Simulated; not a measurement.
```
CELL_PARAMETERS angstrom
0.00000 3.03550 3.03550
3.03550 0.00000 3.03550
3.03550 3.03550 0.00000
ATOMIC_POSITIONS crystal
Ru 0.75000 0.75000 0.75000
Ru 0.25000 0.25000 0.25000
Ru 0.50000 0.50000 0.50000
Al 0.00000 0.00000 0.00000
```

Problem. What reflectivity and colour does the program, PBE, independent particles, without spin-orbit coupling, line width 0.15 eV (Gaussian), carrier damping 0.03 eV give for this metal?

Solution. Reflectivity along the first axis:

| E (eV) | R (%) |
| --- | --- |
| 1.00 | 61.3 |
| 1.25 | 66.4 |
| 1.50 | 68.9 |
| 1.75 | 67.6 |
| 2.00 | 62.8 |
| 2.25 | 62.7 |
| 2.50 | 69.3 |
| 2.75 | 71.9 |
| 3.00 | 71.7 |
| 3.25 | 71.7 |
| 3.50 | 67.6 |
| 3.75 | 64.8 |
| 4.00 | 63.5 |
| 4.25 | 59.2 |
| 4.50 | 59.9 |
| 4.75 | 60.1 |
| 5.00 | 57.2 |

The colour is faintly blue: CIE x = 0.301, y = 0.315, luminous reflectivity 64 % under D65, from the mean over the axes. The mesh is 11×11×11, and the carriers' damping is typed.

Note: cells built here by substitution need not match a known phase.

What the underlying runs cost (PBE, AlRu3, 4 atoms, cutoff 420 eV), all on 2 threads of Arm Neoverse V2, shared host:

| run | k-mesh | dense mesh | wall time |
| --- | --- | --- | --- |
| cell relaxation | 6×6×6 | – | 3.9 s |
| SCF and bands | 6×6×6 | – | 2 s |
| SCF and optical response | 8×8×8 | 11×11×11 | 80 s |

[Logs are printed without paths, hosts, clocks, repeated set-up lines and the standing remarks that a program may print on its own settings, such as how far it seeks lower states.]
